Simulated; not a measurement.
## hypothetical MgCr2Si2: which magnetic order is lowest

Aim: find out whether hypothetical MgCr2Si2 carries moments, and which collinear order costs least.

Method: PBE; plane-wave spin-polarised DFT, collinear, default PAW files, relaxation of atoms and cell.

**1. Starting point**

Symmetry: I4/mmm, No. 139, tetragonal system. Conventional cell: a = 3.800 Å, b = 3.800 Å, c = 9.528 Å, α = 90.00°, β = 90.00°, γ = 90.00°. Nearest to Mg lie 8 Si at 2.97 Å and 8 Cr at 3.05 Å. Cr has 4 Si at 2.21 Å and 4 Cr at 2.69 Å and 4 Mg at 3.05 Å nearest. Si has 4 Cr at 2.21 Å and 1 Si at 2.53 Å and 4 Mg at 2.97 Å nearest. invented: CaFe2Si2 (I4/mmm) with Mg for Ca, Cr for Fe. Farther neighbours are not listed.

**2. Coarse relaxation**

Lattice and positions are set free, within the symmetry that the program keeps.

File input.yaml:

```yaml
crystal:
  lattice:
    - [-1.900243, 1.900243, 4.76386]
    - [1.900243, -1.900243, 4.76386]
    - [1.900243, 1.900243, -4.76386]
  atoms:
    - { symbol: Mg, position: [0.0, 0.0, 0.0] }
    - { symbol: Cr, position: [0.75, 0.25, 0.5], spin: 2.5 }
    - { symbol: Cr, position: [0.25, 0.75, 0.5], spin: 2.5 }
    - { symbol: Si, position: [0.63254, 0.63254, 0.0] }
    - { symbol: Si, position: [0.36746, 0.36746, 0.0] }
magnetization:
  spin_polarized: true
kpoints:
  mp_grid: { grid: [12, 12, 12] }
hamiltonian:
  xc: pbe
scf:
  occupations: { method: fermi_dirac, width: 0.05 }
  lower_state_search: "off"
relax:
  adjacent_minimum: "off"
  f_tol: 0.05
  max_steps: 40
  cell: { stress_tol: 0.5 }
```

The run is started by

```
$ dft run input.yaml --threads 2 --pin off --max-ram 5120MiB --backend cpu --events-out ev --progress --plain --runs-dir out
```

Numbers of over 12 decimals in the logs are rounded to 6 here.

The program printed:

```text
basis.fft_grid_basis auto: the FFT boxes are laid along the combinations [[1, 0, 1], [0, 1, 1], [0, 0, 1]] of the cell's own vectors, 3.800, 3.800 and 5.470 Å long. The dense box has 27×27×40 points. Along the cell's own vectors, as sized, it would have 40×40×40, 2.19 times as many. Of the 16 symmetry operations that the crystal satisfies within crystal.symmetry.tolerance (time reversal apart; of a slab, those that k [...]
Engine: dft, aarch64-unknown-linux-gnu
Pseudopotentials: kind: paw
Pseudopotential: Mg, paw, valence charge 10, recommended cutoff 420 eV (normal), Mg.paw
Pseudopotential: Cr, paw, valence charge 14, recommended cutoff 420 eV (normal), Cr.paw
Pseudopotential: Si, paw, valence charge 4, recommended cutoff 420 eV (normal), Si.paw
Functional definition: PBE
  parameter kappa = 0.804
  parameter beta = 0.066725
  exchange = pbe_x(kappa = kappa, mu = beta*pi^2/3)
  correlation = pbe_c(beta = beta)
Crystal: 5 atoms, lattice volume = 68.808 Å³
Basis set: ecut = 420 eV, 1323 PW (Γ), FFT grids on a1+a3, a2+a3, a3, exchange–correlation on 54×54×80 points (8 copies of the dense FFT grid, shifted against one another)
Bands: 31, of which v1, the nominal top of the filled ones, is band 23 counted from 1 (22 counted from 0)
Symmetry: 16 space group operations
Space group: I4/mmm (ITA 139), of the structure as read, at distance tolerance 4.1e-5 Å
Magnetic group: BNS 139.531 (UNI 1191), of the structure as read, at distance tolerance 4.1e-5 Å
k-points: 163 of 1728
Non-local potential: Mg, projectors of the file, l = 0: 3, l = 1: 2, l = 2: 1
Non-local potential: Cr, projectors of the file, l = 0: 3, l = 1: 2, l = 2: 3, l = 3: 1
Non-local potential: Si, projectors of the file, l = 0: 2, l = 1: 2, l = 2: 2
PAW form: soft (Blöchl's): semilocal exchange-correlation on the pseudo side does not see the compensation charge
PAW one-centre angular grid: Mg, 110 points (default); XC on 64 Gauss nodes
PAW one-centre angular grid: Cr, 590 points (default); XC on 64 Gauss nodes
PAW one-centre angular grid: Si, 110 points (default); XC on 64 Gauss nodes
Initial density: superposition of atomic densities (chi_scale 0.1, normalization cell, long waves kept (reshape's long-wave potential 0.01 eV rms))
Starting moments: Σ|m| = 5 μB on 2 of 5 sites
Initial wavefunctions: pseudopotential atomic-orbital guess
Functional: x = pbe(κ = 0.804, μ = 0.219515), c = pbe(β = 0.066725)
SCF iter   1: F=—  HF=-9953.981417 eV  |F-HF|=—  |Δ(HF+E_count)|=         —  Δρ=1.75e-1 (↑1.75e-1 ↓4.13e-2)  dr2=2.53e1  dr2_m=4.55e0  M=2.554 μB ∫|m|=2.714 μB  β_m=0.30  ethr=3.10e-3  ⟨swp⟩=6.0  Hψ=46222  notcnv=0
preconditioner: auto → Kerker (q_TF=auto, 2.551 Å⁻¹)  [metal: Δε(μ)=0.009 eV  Ē_g=7.186 eV  σ=0.050 eV  W_gap=0.04  n_scr=14 (ndim 8)  ℏωp=21.0 eV  f_vac=0.000  D(μ)=2.59/eV (n_scr^D=22)]
spin=Collinear: Kerker preconditioning applied to the charge; magnetization (m = ρ↑ − ρ↓) channel mixes plain (no charge-response kernel on spin).
SCF iter   2: F=—  HF=-9950.204957 eV  |F-HF|=—  |Δ(HF+E_count)|=    3.78e0  Δρ=4.93e-2 (↑4.93e-2 ↓3.96e-2)  dr2=2.50e0  dr2_m=8.82e-1  M=3.047 μB ∫|m|=3.324 μB  β_m=0.30  ethr=3.10e-3  ⟨swp⟩=3.1  Hψ=24241  notcnv=0  defer=386
SCF iter   3: F=—  HF=-9949.960585 eV  |F-HF|=—  |Δ(HF+E_count)|=   2.44e-1  Δρ=3.30e-2 (↑3.19e-2 ↓3.30e-2)  dr2=1.49e0  dr2_m=4.83e-1  M=2.974 μB ∫|m|=3.274 μB  β_m=0.30  ethr=3.10e-3  ⟨swp⟩=2.0  Hψ=14390  notcnv=0  defer=416
SCF iter   4: F=—  HF=-9949.662330 eV  |F-HF|=—  |Δ(HF+E_count)|=   2.98e-1  Δρ=2.42e-2 (↑2.24e-2 ↓2.42e-2)  dr2=9.90e-2  dr2_m=3.30e-1  M=2.832 μB ∫|m|=3.158 μB  β_m=0.30  ethr=3.10e-3  ⟨swp⟩=2.7  Hψ=15917  notcnv=0  defer=419
[...]
SCF 1 converged in 16 iterations: F = -9949.749383 eV  dr2 = 4.81e-8
[...]
relax step   1: F+E_penalty+E_count = -9949.74938285 eV  Δ(F+E_penalty+E_count) = +0.000e0 eV  max|allowed force component| = 3.680e0 eV/Å  Δτ_max = 0.0000 Å  P = +24.266 GPa  Ω = 68.808 Å³  (16 SCF iters, dr2 threshold 1.00e-7 eV, accepted)
[...]
relax step   2: F+E_penalty+E_count = -9950.65486853 eV  Δ(F+E_penalty+E_count) = -9.055e-1 eV  max|allowed force component| = 1.949e0 eV/Å  Δτ_max = 0.0662 Å  P = +6.664 GPa  Ω = 74.582 Å³  energy of the carried Pulay correction = -1.849e-3 eV  (10 SCF iters, dr2 threshold 5.00e-7 eV, accepted)
[...]
relax step   4: F+E_penalty+E_count = -9951.02194915 eV  Δ(F+E_penalty+E_count) = -3.443e-3 eV  max|allowed force component| = 8.380e-1 eV/Å  Δτ_max = 0.0524 Å  P = -2.551 GPa  Ω = 74.981 Å³  energy of the carried Pulay correction = -1.972e-3 eV  (9 SCF iters, dr2 threshold 5.00e-7 eV, accepted)
[...]
relax step   6: F+E_penalty+E_count = -9951.06034378 eV  Δ(F+E_penalty+E_count) = -2.693e-3 eV  max|allowed force component| = 2.887e-2 eV/Å  Δτ_max = 0.0004 Å  P = -0.143 GPa  Ω = 74.186 Å³  energy of the carried Pulay correction = -1.727e-3 eV  (8 SCF iters, dr2 threshold 5.00e-7 eV, accepted)
[...]
relax step   7: F+E_penalty+E_count = -9951.07134635 eV  Δ(F+E_penalty+E_count) = -1.100e-2 eV  max|allowed force component| = 2.789e-2 eV/Å  Δτ_max = 0.0000 Å  P = +0.126 GPa  Ω = 74.186 Å³  stress off target by 4.04e-1 GPa  SCF on the basis re-selected at this cell (its energy is not comparable with the rows above)  (7 SCF iters)
basis re-selected at this cell: Δ(F+E_penalty+E_count) = -1.100e-2 eV, ΔP = +0.269 GPa vs the last step (what re-selecting the basis moved, of the pressure what is left beyond the Pulay correction that the steps carried, after the strain that the cell walked since its last selection, with what the two solves' SCF thresholds leave and, on support functions, any second-order correction that the steps lacked; it is no m [...]
SCF converged after 7 iterations
Magnetization: 0.6981 μB (23.3491 up, 22.6509 down)
Absolute magnetization: 0.8583 μB (∫|ρ↑−ρ↓|, with the PAW one-centre terms)
Spin contamination: 0.0151 ħ² per cell (⟨S²⟩ above its minimum at these occupations)
Per-site moments (μB) at R_I (Å): [(-0.011577, 1.194111), (0.347404, 0.983748), (0.347404, 0.983748), (-0.011578, 0.962347), (-0.011578, 0.962347)]
Free energy (F): -9951.071346 eV
Harris-Foulkes:  -9951.071346 eV  (|F-HF|=3.62e-9)
Internal energy: -9951.043206 eV  (E = F + TS)
E sigma→0 (E₀):  -9951.057276 eV
Entropy (-TS):   -0.028140 eV (-5.628 meV/atom)
Fermi energy:    11.620614 eV
--- Per-component energies (eV) ---
  E_band       = -750.967898
  E_kinetic    = 847.887497
  E_local      = -5354.017416  (includes V_loc(G=0)·N_el)
  E_nonlocal   = 306.484799
  E_hartree    = 2226.685824
  E_xc         = -421.070095
  E_vxc        = -490.347900  (∫ρ·V_xc dr)
  E_paw        = -3709.508724  (= ΣΔE_a)
  E_vpaw       = -514.352334  (= ΣTr[D̂ρ^β])
  E_aug_tail   = 0.000623  (compensation charges beyond the density's cutoff)
  E_ewald      = -3847.505713
  E_smearing   = -0.028140  (= −TS)
  E_closure    = 0.000000  (closes the sum)
  Σ components = -9951.071346   (vs F -9951.071346, Δ=0.00e0)
--- Forces (eV/Å), atoms counted from 1 ---
  atom   1  Mg     0.00000000     0.00000000     0.00000000
  atom   2  Cr     0.00000000     0.00000000     0.00000000
  atom   3  Cr     0.00000000     0.00000000     0.00000000
  atom   4  Si     0.00000000     0.00000000    -0.02789489
  atom   5  Si     0.00000000     0.00000000     0.02789489
  max |Σ_I F_I| component: 1.04e-17 eV/Å
--- Stress (GPa, compression-positive) ---
       -0.012127       0.000000       0.000000
        0.000000      -0.012127       0.000000
        0.000000       0.000000       0.403696
  P = ⅓ Tr σ = 0.1265 GPa (1.265 kbar)
--- Relaxed structure (6 steps of the walk, 6 accepted, 1 SCFs on fresh bases) ---
  F+E_penalty+E_count = -9951.07134635 eV   max|allowed force component| = 2.789e-2 eV/Å   (the final SCF, on the basis selected at the relaxed cell)
  cell:  # Å, volume = 74.1862 Å³
    - [-1.873403, 1.873403, 5.284463]
    - [1.873403, -1.873403, 5.284463]
    - [1.873403, 1.873403, -5.284463]
  atoms:
    - { symbol: Mg, position: [8.73941791392765e-19, 8.739417913927651e-19, 0] }
    - { symbol: Cr, position: [0.75, 0.250000, 0.500000] }
    - { symbol: Cr, position: [0.250000, 0.75, 0.500000] }
    - { symbol: Si, position: [0.610369, 0.610369, 0] }
    - { symbol: Si, position: [0.389631, 0.389631, 0] }
```

Elapsed: 2.1 min, on 2 threads of Arm Neoverse V2, shared host; peak memory 0.74 GiB; 4.2 min of CPU time.

Step by step:

```tsv
step	energy less that of the first step (eV)	largest force component (eV/Å)	pressure (GPa)	volume (Å³)
1	0.0000	3.6796	24.27	68.81
2	-0.9055	1.9488	6.66	74.58
3	-1.2691	0.1578	-2.46	76.19
4	-1.2726	0.8380	-2.55	74.98
5	-1.3083	0.0252	-1.20	74.80
6	-1.3110	0.0289	-0.14	74.19
7*	-1.3220	0.0279	0.13	74.19
```

Relaxation steps marked * repeat the geometry before them on a plane-wave basis chosen anew for their cell, so energy and pressure can jump there.

Forces are held to the 16 operations that the run works with; a distortion that breaks them can't arise in this run.

```tsv
conventional cell, symmetrised	before	after	change
a (Å)	3.800	3.747	-1.4 %
b (Å)	3.800	3.747	-1.4 %
c (Å)	9.528	10.569	+10.9 %
volume (Å³/atom)	13.76	14.84	+7.8 %
```

The atoms that moved most (Å, as changes of fractional coordinates times the final cell):

```tsv
atom	dx	dy	dz	length
Si4	0.000	0.000	-0.234	0.234
Si5	0.000	0.000	0.234	0.234
```

Final coordinates:

```xyz
5
Lattice="-1.8734 1.8734 5.2845 1.8734 -1.8734 5.2845 1.8734 1.8734 -5.2845" Properties=species:S:1:pos:R:3 pbc="T T T"
Mg    0.0000    0.0000    0.0000
Cr    0.0000    1.8734    2.6422
Cr    1.8734    0.0000    2.6422
Si    0.0000    0.0000    6.4509
Si    0.0000    0.0000    4.1180
```

The relaxation ends with a largest force component of 0.028 eV/Å and a pressure of 0.13 GPa.

**3. Relaxation**

This relaxation starts from the cell in which the run before ended, with a plane-wave basis chosen for that cell.

File input.yaml:

```yaml
crystal:
  lattice:
    - [-1.87340314, 1.87340314, 5.28446335]
    - [1.87340314, -1.87340314, 5.28446335]
    - [1.87340314, 1.87340314, -5.28446335]
  atoms:
    - { symbol: Mg, position: [0.0, 0.0, 0.0] }
    - { symbol: Cr, position: [0.75, 0.25, 0.5], spin: 2.5 }
    - { symbol: Cr, position: [0.25, 0.75, 0.5], spin: 2.5 }
    - { symbol: Si, position: [0.61036891, 0.61036891, 0.0] }
    - { symbol: Si, position: [0.38963109, 0.38963109, 0.0] }
magnetization:
  spin_polarized: true
kpoints:
  mp_grid: { grid: [16, 16, 16] }
hamiltonian:
  xc: pbe
scf:
  occupations: { method: fermi_dirac, width: 0.05 }
  lower_state_search: "off"
relax:
  adjacent_minimum: "off"
  f_tol: 0.01
  max_steps: 60
  cell: {}
```

The program printed:

```text
[...]
Crystal: 5 atoms, lattice volume = 74.186 Å³
Basis set: ecut = 420 eV, 1453 PW (Γ), FFT grids on a1+a3, a2+a3, a3, exchange–correlation on 54×54×80 points (8 copies of the dense FFT grid, shifted against one another)
Bands: 31, of which v1, the nominal top of the filled ones, is band 23 counted from 1 (22 counted from 0)
Symmetry: 16 space group operations
[...]
k-points: 349 of 4096
[...]
Starting moments: Σ|m| = 5 μB on 2 of 5 sites
[...]
SCF iter   1: F=—  HF=-9955.972449 eV  |F-HF|=—  |Δ(HF+E_count)|=         —  Δρ=1.96e-1 (↑1.96e-1 ↓3.96e-2)  dr2=3.81e1  dr2_m=6.12e0  M=1.698 μB ∫|m|=2.140 μB  β_m=0.30  ethr=3.10e-3  ⟨swp⟩=5.8  Hψ=97838  notcnv=0
[...]
SCF iter  19: F=-9951.071083 eV  HF=-9951.071083 eV  |F-HF|=1.39e-9  |Δ(HF+E_count)|=   8.57e-9  Δρ=1.49e-6 (↑1.49e-6 ↓3.59e-7)  dr2=1.73e-9  dr2_m=4.09e-10  M=0.706 μB ∫|m|=0.867 μB  ethr=1.12e-11  ⟨swp⟩=1.0  Hψ=61801  notcnv=0
SCF 1 converged in 19 iterations: F = -9951.071083 eV  dr2 = 1.73e-9
[...]
relax step   1: F+E_penalty+E_count = -9951.07108321 eV  Δ(F+E_penalty+E_count) = +0.000e0 eV  max|allowed force component| = 2.884e-2 eV/Å  Δτ_max = 0.0000 Å  P = +0.128 GPa  Ω = 74.186 Å³  (19 SCF iters, dr2 threshold 1.00e-7 eV, accepted)
[...]
relax step   2: F+E_penalty+E_count = -9951.07133942 eV  Δ(F+E_penalty+E_count) = -2.562e-4 eV  max|allowed force component| = 1.208e-2 eV/Å  Δτ_max = 0.0014 Å  P = +0.041 GPa  Ω = 74.194 Å³  energy of the carried Pulay correction = -1.860e-6 eV  (7 SCF iters, dr2 threshold 4.24e-7 eV, accepted)
[...]
relax step   4: F+E_penalty+E_count = -9951.07135800 eV  Δ(F+E_penalty+E_count) = -5.745e-6 eV  max|allowed force component| = 1.556e-3 eV/Å  Δτ_max = 0.0000 Å  P = -0.002 GPa  Ω = 74.205 Å³  stress off target by 5.54e-3 GPa  SCF on the basis re-selected at this cell (its energy is not comparable with the rows above)  (5 SCF iters)
[...]
SCF converged after 5 iterations
Magnetization: 0.7022 μB (23.3511 up, 22.6489 down)
Absolute magnetization: 0.8634 μB (∫|ρ↑−ρ↓|, with the PAW one-centre terms)
[...]
Per-site moments (μB) at R_I (Å): [(-0.011536, 1.193235), (0.349779, 0.984491), (0.349779, 0.984491), (-0.011872, 0.962849), (-0.011872, 0.962849)]
Free energy (F): -9951.071358 eV
[...]
Internal energy: -9951.042955 eV  (E = F + TS)
E sigma→0 (E₀):  -9951.057157 eV
Entropy (-TS):   -0.028403 eV (-5.681 meV/atom)
Fermi energy:    11.627705 eV
[...]
--- Forces (eV/Å), atoms counted from 1 ---
  atom   1  Mg     0.00000000     0.00000000     0.00000000
  atom   2  Cr     0.00000000     0.00000000     0.00000000
  atom   3  Cr     0.00000000     0.00000000     0.00000000
  atom   4  Si     0.00000000     0.00000000    -0.00155594
  atom   5  Si     0.00000000    -0.00000000     0.00155594
  max |Σ_I F_I| component: 2.17e-19 eV/Å
--- Stress (GPa, compression-positive) ---
       -0.000790       0.000000       0.000000
        0.000000      -0.000790       0.000000
        0.000000       0.000000      -0.005535
  P = ⅓ Tr σ = -0.0024 GPa (-0.024 kbar)
--- Relaxed structure (3 steps of the walk, 3 accepted, 1 SCFs on fresh bases) ---
[...]
cell:  # Å, volume = 74.2047 Å³
    - [-1.871571, 1.871571, 5.296132]
    - [1.871571, -1.871571, 5.296132]
    - [1.871571, 1.871571, -5.296132]
  atoms:
    - { symbol: Mg, position: [0, 0, 0] }
    - { symbol: Cr, position: [0.750000, 0.25, 0.500000] }
    - { symbol: Cr, position: [0.25, 0.750000, 0.500000] }
    - { symbol: Si, position: [0.610183, 0.610183, 0] }
    - { symbol: Si, position: [0.389817, 0.389817, 0] }
```

It took 2.9 min on 2 threads; peak memory 1.2 GiB.

Step by step:

```tsv
step	energy less that of the first step (eV)	largest force component (eV/Å)	pressure (GPa)	volume (Å³)
1	0.0000	0.0288	0.13	74.19
2	-0.0003	0.0121	0.04	74.19
3	-0.0003	0.0015	0.00	74.20
4*	-0.0003	0.0016	0.00	74.20
```

Relaxation steps marked * repeat the geometry before them on a plane-wave basis chosen anew for their cell, so energy and pressure can jump there.

The run keeps the 16 symmetry operations that it works with, so distortions that break them were not tested.

```tsv
conventional cell, symmetrised	before	after	change
a (Å)	3.747	3.743	-0.1 %
b (Å)	3.747	3.743	-0.1 %
c (Å)	10.569	10.592	+0.2 %
volume (Å³/atom)	14.84	14.84	+0.0 %
```

The relaxed structure:

```cif
data_structure
_symmetry_space_group_name_H-M 'P 1'
_symmetry_Int_Tables_number 1
_cell_length_a 5.9207
_cell_length_b 5.9207
_cell_length_c 5.9207
_cell_angle_alpha 143.145
_cell_angle_beta 143.145
_cell_angle_gamma 53.108
_cell_volume 74.20
loop_
_atom_site_label
_atom_site_type_symbol
_atom_site_fract_x
_atom_site_fract_y
_atom_site_fract_z
_atom_site_occupancy
Mg1 Mg 0.00000 0.00000 0.00000 1
Cr2 Cr 0.75000 0.25000 0.50000 1
Cr3 Cr 0.25000 0.75000 0.50000 1
Si4 Si 0.61018 0.61018 0.00000 1
Si5 Si 0.38982 0.38982 0.00000 1
```

The cell grew by 0.0 % in volume.

[end of part 1 of 2]

[Logs and program files are shortened in this print: banners, set-up blocks, solver, clock and traceback lines can be left out without a mark of their own.]

[Logs are printed without paths, hosts, clocks, repeated set-up lines and the standing remarks that a program may print on its own settings, such as how far it seeks lower states.]

[Hosts, paths, dates, database ids (printed as entryN), source tags and the programs' standing remarks are cut or masked in the printed files.]

[Where a cell is said to come from a database of computed structures, the database is the Materials Project.]
